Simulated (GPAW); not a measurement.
## SiO2: what the settings do to the optical spectrum

How far do the settings move the optical read-outs of SiO2?

Main program and level: GPAW 26.7.0; DFT, PBE, plane-wave PAW (GPAW data sets), scalar-relativistic, RPA, optical limit.

This is a report of a sequence of runs, with most program output left out.

## (1) Set-up

The structure is trigonal, space group P3_221 (No. 154). Conventional cell: a = 4.916 Å, b = 4.916 Å, c = 5.408 Å, α = 90.00°, β = 90.00°, γ = 120.00°. Nearest to Si lie 4 O at 1.61 Å. Nearest to O lie 2 Si at 1.61 Å. Farther neighbours and most contacts between anions are not listed.

## (2) Ground state

First the ground state: is it a metal or has it a gap?

This step: DFT, PBE, plane-wave PAW (GPAW data sets), scalar-relativistic, ground state (GPAW 26.7.0).

File gs.py:

```python
from ase import Atoms
from ase.dft.bandgap import bandgap
from gpaw import GPAW, PW, FermiDirac

atoms = Atoms(['Si', 'Si', 'Si', 'O', 'O', 'O', 'O', 'O', 'O'],
              cell=[[4.916360000000, 0.000000000000, 0.000000000000],
                    [-2.458180000000, 4.257692654100, 0.000000000000],
                    [0.000000000000, 0.000000000000, 5.408400000000]],
              scaled_positions=[[0.530270000000, 0.530270000000, 0.000000000000],
                                [0.000000000000, 0.469730000000, 0.333333333300],
                                [0.469730000000, 0.000000000000, 0.666666666700],
                                [0.586460000000, 0.854040000000, 0.881086666700],
                                [0.145960000000, 0.732420000000, 0.547753333300],
                                [0.267580000000, 0.413540000000, 0.214420000000],
                                [0.854040000000, 0.586460000000, 0.118913333300],
                                [0.732420000000, 0.145960000000, 0.452246666700],
                                [0.413540000000, 0.267580000000, 0.785580000000]],
              pbc=[True, True, True])
atoms.calc = GPAW(mode=PW(550), xc='PBE', kpts={'size': (6, 6, 5), 'gamma': True},
                  occupations=FermiDirac(0.05), maxiter=150, txt='gs.txt')
print('energy (eV)', atoms.get_potential_energy())
print('Fermi level (eV)', atoms.calc.get_fermi_level())
print('valence electrons', atoms.calc.get_number_of_electrons())
print('gap (eV)', bandgap(atoms.calc, output=None)[0])
print('direct gap (eV)', bandgap(atoms.calc, direct=True, output=None)[0])
atoms.calc.write('gs.gpw')
```

Run with:

```bash
> OMP_NUM_THREADS=1 python gs.py
```

Run time: 1.9 min. Hardware: 1 thread of Arm Neoverse V1, shared host; peak memory 0.31 GiB.

Read-outs, printed or worked out from the files:

| Item | Value |
| --- | --- |
| energy | -70.3560 eV |
| Fermi energy | 2.681 eV |
| gap on the k-mesh | 6.010 eV |
| direct gap on the mesh | 6.330 eV |
| electrons | 48 |

There is a gap, 6.01 eV on this mesh (points off the mesh can give less), so no carriers' term is needed.

## (3) Bands for the response

At the fixed density, many empty bands are solved on the mesh of the response, since the spectrum sums over them.

This step: DFT, PBE, plane-wave PAW (GPAW data sets), scalar-relativistic, bands at fixed density (GPAW 26.7.0).

File nscf.py:

```python
from ase.dft.bandgap import bandgap
from gpaw import GPAW, FermiDirac

calc = GPAW('gs.gpw').fixed_density(kpts={'size': (6, 6, 5), 'gamma': True}, nbands=72, convergence={'bands': 66},
                                    occupations=FermiDirac(0.001), txt='nscf.txt')
print('gap (eV)', bandgap(calc, output=None)[0])
print('direct gap (eV)', bandgap(calc, direct=True, output=None)[0])
print('top band over the Fermi level (eV)', min(calc.get_eigenvalues(kpt=k)[65] for k in range(len(calc.get_ibz_k_points()))) - calc.get_fermi_level())
calc.write('full.gpw', mode='all')
```

Run with:

```bash
> OMP_NUM_THREADS=1 python nscf.py
```

Run time: 8.7 min. Hardware: 1 thread; peak memory 0.46 GiB.

## (4) Dielectric function, RPA

Local fields let the induced charge screen the field inside the cell, which as a rule lowers ε, most along directions where the density is uneven.

This step: DFT, PBE, plane-wave PAW (GPAW data sets), scalar-relativistic, RPA, optical limit (GPAW 26.7.0).

File df.py:

```python
from gpaw.response.df import DielectricFunction

df = DielectricFunction('full.gpw', frequencies={'type': 'nonlinear', 'domega0': 0.03, 'omega2': 8},
                        ecut=50,
                        eta=0.12,
                        nbands=66,
                        txt='df.txt')
for direction in ['x', 'z']:
    df.get_dielectric_function(xc='RPA', direction=direction, filename=f'df_{direction}.csv')
```

Run with:

```bash
> OMP_NUM_THREADS=1 python df.py
```

The job ended after 60 s (1 thread; peak memory 0.39 GiB).

Read-outs, printed or worked out from the files:

- electronic dielectric constant ε∞, mean over x, y and z (by symmetry where fewer were run): 2.321

Sum at mesh points, not converged in k; values under the direct gap are tails of Lorentzian lines. The Im ε by photon energy; read off at these points:

```csv
photon energy (eV),E ∥ x,E ∥ z
0.00,0,0
0.50,9.7e-4,0.00102
1.00,0.00197,0.00206
1.50,0.00302,0.00316
2.00,0.00416,0.00434
2.50,0.00541,0.00566
3.00,0.00683,0.00715
3.50,0.00849,0.00890
4.00,0.0105,0.0110
4.50,0.0130,0.0136
5.00,0.0162,0.0170
5.50,0.0206,0.0217
6.00,0.0273,0.0287
6.50,0.0409,0.0408
7.00,0.0719,0.0698
7.50,0.249,0.241
8.00,0.605,0.764
8.50,0.689,0.713
9.00,1.29,1.63
9.50,1.95,2.57
9.68,2.23,3.10
10.00,2.72,2.81
10.50,2.95,2.32
11.00,2.37,2.27
11.50,1.95,1.77
12.00,1.81,2.06
12.50,1.90,1.77
13.00,1.89,2.07
13.50,1.87,1.80
```

The Im ε (E ∥ x) has its highest peak at 10.4 eV. 

## (5) Scissors of 0.25 eV

A scissors shift moves all empty bands up rigidly, as a cheap stand-in for the quasiparticle correction.

Changes to df.py since step 4:

```diff
@@ -6,2 +6,3 @@
                         nbands=66,
+                        eshift=0.25,
                         txt='df.txt')
```

Run with:

```bash
> OMP_NUM_THREADS=1 python df.py
```

The job ended after 60 s (1 thread; peak memory 0.39 GiB).

This step gave:

```
electronic dielectric constant ε∞, mean over x, y and z (by symmetry where fewer were run) : 2.298
```

The runs together, line E ∥ x. Table of Im ε, E ∥ x by photon energy; read off at these points:

```csv
photon energy (eV),base run,scissors of 0.25 eV
0.00,0,0
0.50,9.7e-4,9.1e-4
1.00,0.00197,0.00185
1.50,0.00302,0.00283
2.00,0.00416,0.00388
2.50,0.00541,0.00503
3.00,0.00683,0.00634
3.50,0.00849,0.00785
4.00,0.0105,0.00964
4.50,0.0130,0.0118
5.00,0.0162,0.0146
5.50,0.0206,0.0184
6.00,0.0273,0.0237
6.50,0.0409,0.0330
7.00,0.0719,0.0550
7.50,0.249,0.109
8.00,0.605,0.326
8.50,0.689,0.870
9.00,1.29,0.925
9.50,1.95,1.69
10.00,2.72,2.26
10.50,2.95,2.85
10.66,2.73,3.04
11.00,2.37,2.63
11.50,1.95,2.10
12.00,1.81,1.81
12.50,1.90,1.89
13.00,1.89,1.95
13.50,1.87,1.85
```

ε∞ goes from 2.32 to 2.30, at about the same cost with the bands' step included (this step alone took 60 s, against 60 s).

The Im ε, E ∥ x (base run) has its highest peak at 10.4 eV. 

## (6) Scissors of 0.5 eV

Changes to df.py since step 5:

```diff
@@ -6,3 +6,3 @@
                         nbands=66,
-                        eshift=0.25,
+                        eshift=0.5,
                         txt='df.txt')
```

Run with:

```bash
> OMP_NUM_THREADS=1 python df.py
```

Wall time 61 s (1 thread); peak memory 0.39 GiB.

This step gave:

- electronic dielectric constant ε∞, mean over x, y and z (by symmetry where fewer were run): 2.275

The runs together, line E ∥ x. Table of Im ε, E ∥ x by photon energy; read off at these points:

```csv
photon energy (eV),base run,scissors of 0.5 eV
0.00,0,0
0.50,9.7e-4,8.6e-4
1.00,0.00197,0.00173
1.50,0.00302,0.00265
2.00,0.00416,0.00363
2.50,0.00541,0.00470
3.00,0.00683,0.00590
3.50,0.00849,0.00728
4.00,0.0105,0.00890
4.50,0.0130,0.0109
5.00,0.0162,0.0133
5.50,0.0206,0.0165
6.00,0.0273,0.0209
6.50,0.0409,0.0276
7.00,0.0719,0.0412
7.50,0.249,0.0722
8.00,0.605,0.244
8.50,0.689,0.601
9.00,1.29,0.692
9.50,1.95,1.28
10.00,2.72,1.96
10.50,2.95,2.73
10.88,2.50,3.02
11.00,2.37,2.95
11.50,1.95,2.37
12.00,1.81,1.96
12.50,1.90,1.81
13.00,1.89,1.90
13.50,1.87,1.89
```

ε∞ goes from 2.32 to 2.27, at about the same cost with the bands' step included (this step alone took 61 s, against 60 s).

The Im ε, E ∥ x (base run) has its highest peak at 10.4 eV. 

## (7) Scissors of 0.75 eV

Changes to df.py since step 6:

```diff
@@ -6,3 +6,3 @@
                         nbands=66,
-                        eshift=0.5,
+                        eshift=0.75,
                         txt='df.txt')
```

Run with:

```bash
> OMP_NUM_THREADS=1 python df.py
```

It took 59 s on 1 thread; peak memory 0.39 GiB.

This step gave:

```
electronic dielectric constant ε∞, mean over x, y and z (by symmetry where fewer were run) : 2.253
```

The runs together, line E ∥ x. The Im ε, E ∥ x by photon energy; read off at these points:

```
photon energy (eV)  base run  scissors of 0.75 eV
              0.00         0                    0
              0.50    9.7e-4               8.0e-4
              1.00   0.00197              0.00163
              1.50   0.00302              0.00248
              2.00   0.00416              0.00340
              2.50   0.00541              0.00439
              3.00   0.00683              0.00550
              3.50   0.00849              0.00676
              4.00    0.0105              0.00824
              4.50    0.0130              0.01000
              5.00    0.0162               0.0122
              5.50    0.0206               0.0149
              6.00    0.0273               0.0187
              6.50    0.0409               0.0240
              7.00    0.0719               0.0332
              7.50     0.249               0.0552
              8.00     0.605                0.110
              8.50     0.689                0.325
              9.00      1.29                0.871
              9.50      1.95                0.925
             10.00      2.72                 1.69
             10.50      2.95                 2.26
             11.00      2.37                 2.85
             11.18      2.12                 3.04
             11.50      1.95                 2.63
             12.00      1.81                 2.10
             12.50      1.90                 1.81
             13.00      1.89                 1.89
             13.50      1.87                 1.95
```

ε∞ goes from 2.32 to 2.25, at about the same cost with the bands' step included (this step alone took 59 s, against 60 s).

The Im ε, E ∥ x (base run) has its highest peak at 10.4 eV. 

## (8) Scissors of 1 eV

The gap is opened by hand; the transitions move up and the static response falls.

Changes to df.py since step 7:

```diff
@@ -6,3 +6,3 @@
                         nbands=66,
-                        eshift=0.75,
+                        eshift=1,
                         txt='df.txt')
```

Run with:

```bash
> OMP_NUM_THREADS=1 python df.py
```

Wall time 61 s (1 thread); peak memory 0.39 GiB.

This step gave:

```
electronic dielectric constant ε∞, mean over x, y and z (by symmetry where fewer were run) : 2.232
```

The runs together, line E ∥ x. The Im ε, E ∥ x by photon energy; read off at these points:

| photon energy (eV) | base run | scissors of 1 eV |
| --- | --- | --- |
| 0.00 | 0 | 0 |
| 0.50 | 9.7e-4 | 7.6e-4 |
| 1.00 | 0.00197 | 0.00153 |
| 1.50 | 0.00302 | 0.00233 |
| 2.00 | 0.00416 | 0.00319 |
| 2.50 | 0.00541 | 0.00412 |
| 3.00 | 0.00683 | 0.00514 |
| 3.50 | 0.00849 | 0.00630 |
| 4.00 | 0.0105 | 0.00765 |
| 4.50 | 0.0130 | 0.00924 |
| 5.00 | 0.0162 | 0.0112 |
| 5.50 | 0.0206 | 0.0136 |
| 6.00 | 0.0273 | 0.0168 |
| 6.50 | 0.0409 | 0.0212 |
| 7.00 | 0.0719 | 0.0279 |
| 7.50 | 0.249 | 0.0414 |
| 8.00 | 0.605 | 0.0726 |
| 8.50 | 0.689 | 0.246 |
| 9.00 | 1.29 | 0.602 |
| 9.50 | 1.95 | 0.693 |
| 10.00 | 2.72 | 1.29 |
| 10.50 | 2.95 | 1.95 |
| 11.00 | 2.37 | 2.72 |
| 11.40 | 2.03 | 3.03 |
| 11.50 | 1.95 | 2.94 |
| 12.00 | 1.81 | 2.37 |
| 12.50 | 1.90 | 1.96 |
| 13.00 | 1.89 | 1.81 |
| 13.50 | 1.87 | 1.90 |

ε∞ goes from 2.32 to 2.23, at about the same cost with the bands' step included (this step alone took 61 s, against 60 s).

The Im ε, E ∥ x (base run) has its highest peak at 10.4 eV. 

## (9) Scissors of 1.5 eV

Changes to df.py since step 8:

```diff
@@ -6,3 +6,3 @@
                         nbands=66,
-                        eshift=1,
+                        eshift=1.5,
                         txt='df.txt')
```

Run with:

```bash
> OMP_NUM_THREADS=1 python df.py
```

Elapsed: 58 s, on 1 thread; peak memory 0.39 GiB.

Numbers from this step:

| Property | Result |
| --- | --- |
| electronic dielectric constant ε∞, mean over x, y and z (by symmetry where fewer were run) | 2.192 |

The runs together, line E ∥ x. Im ε, E ∥ x against photon energy; read off at these points:

```
photon energy (eV)  base run  scissors of 1.5 eV
               0.0         0                   0
               0.5    9.7e-4              6.7e-4
               1.0   0.00197             0.00136
               1.5   0.00302             0.00207
               2.0   0.00416             0.00282
               2.5   0.00541             0.00363
               3.0   0.00683             0.00452
               3.5   0.00849             0.00551
               4.0    0.0105             0.00664
               4.5    0.0130             0.00796
               5.0    0.0162             0.00953
               5.5    0.0206              0.0114
               6.0    0.0273              0.0139
               6.5    0.0409              0.0170
               7.0    0.0719              0.0214
               7.5     0.249              0.0281
               8.0     0.605              0.0416
               8.5     0.689              0.0727
               9.0      1.29               0.244
               9.5      1.95               0.609
              10.0      2.72               0.696
              10.5      2.95                1.29
              11.0      2.37                1.96
              11.5      1.95                2.72
              12.0      1.81                2.95
              12.5      1.90                2.37
              13.0      1.89                1.96
              13.5      1.87                1.81
```

ε∞ goes from 2.32 to 2.19, at about the same cost with the bands' step included (this step alone took 58 s, against 60 s).

The Im ε, E ∥ x (base run) has its highest peak at 10.4 eV. 

## (10) The ladder

Times include the step that made the bands; memory is that of the last step alone.

Times are for 1 thread of Arm Neoverse V1, shared host. Results by setting:

| no. | run | electronic dielectric constant ε∞, mean over x, y and z (by symmetry where fewer were run) | time | memory (GiB) |
| --- | --- | --- | --- | --- |
| 1 | dielectric function, RPA | 2.321 | 9.7 min | 0.39 |
| 2 | scissors of 0.25 eV | 2.298 | 9.7 min | 0.39 |
| 3 | scissors of 0.5 eV | 2.275 | 9.7 min | 0.39 |
| 4 | scissors of 0.75 eV | 2.253 | 9.7 min | 0.39 |
| 5 | scissors of 1 eV | 2.232 | 9.7 min | 0.39 |
| 6 | scissors of 1.5 eV | 2.192 | 9.7 min | 0.39 |

## (11) Results

| Property | Result |
| --- | --- |
| electronic dielectric constant ε∞, mean over x, y and z (by symmetry where fewer were run) (RPA) | 2.32 |

ε∞ moves most in “scissors of 1.5 eV” (-6 %), “scissors of 1 eV” (-4 %) and “scissors of 0.75 eV” (-3 %). On the mesh the gap is 6.01 eV and the least direct gap 6.33 eV, so on this mesh the band edges lie at different points. Across the runs of step 10 the electronic dielectric constant ε∞, mean over x, y and z (by symmetry where fewer were run) runs from 2.19 (scissors of 1.5 eV) to 2.32 (dielectric function, RPA). Excitons and phonon-assisted transitions are missing; PBE gaps are as a rule too small, which pulls the onset down and ε∞ up. In this version of GPAW the matrix elements of the optical limit are incomplete, which can lower ε − 1 by up to a tenth where first-row anions or d states rule, and shift it by more in d metals. In the base run the sum runs over mesh points 0.25 Å⁻¹ apart with no interpolation, so peaks are partly noise of the mesh and static values carry its error.

[Machine, clock and banner lines and Python warnings are left out of the logs.]

[Logs are printed without paths, hosts, clocks, repeated set-up lines and the standing remarks that a program may print on its own settings, such as how far it seeks lower states.]

[Hosts, paths, dates, database ids (printed as entryN), source tags and the programs' standing remarks are cut or masked in the printed files.]
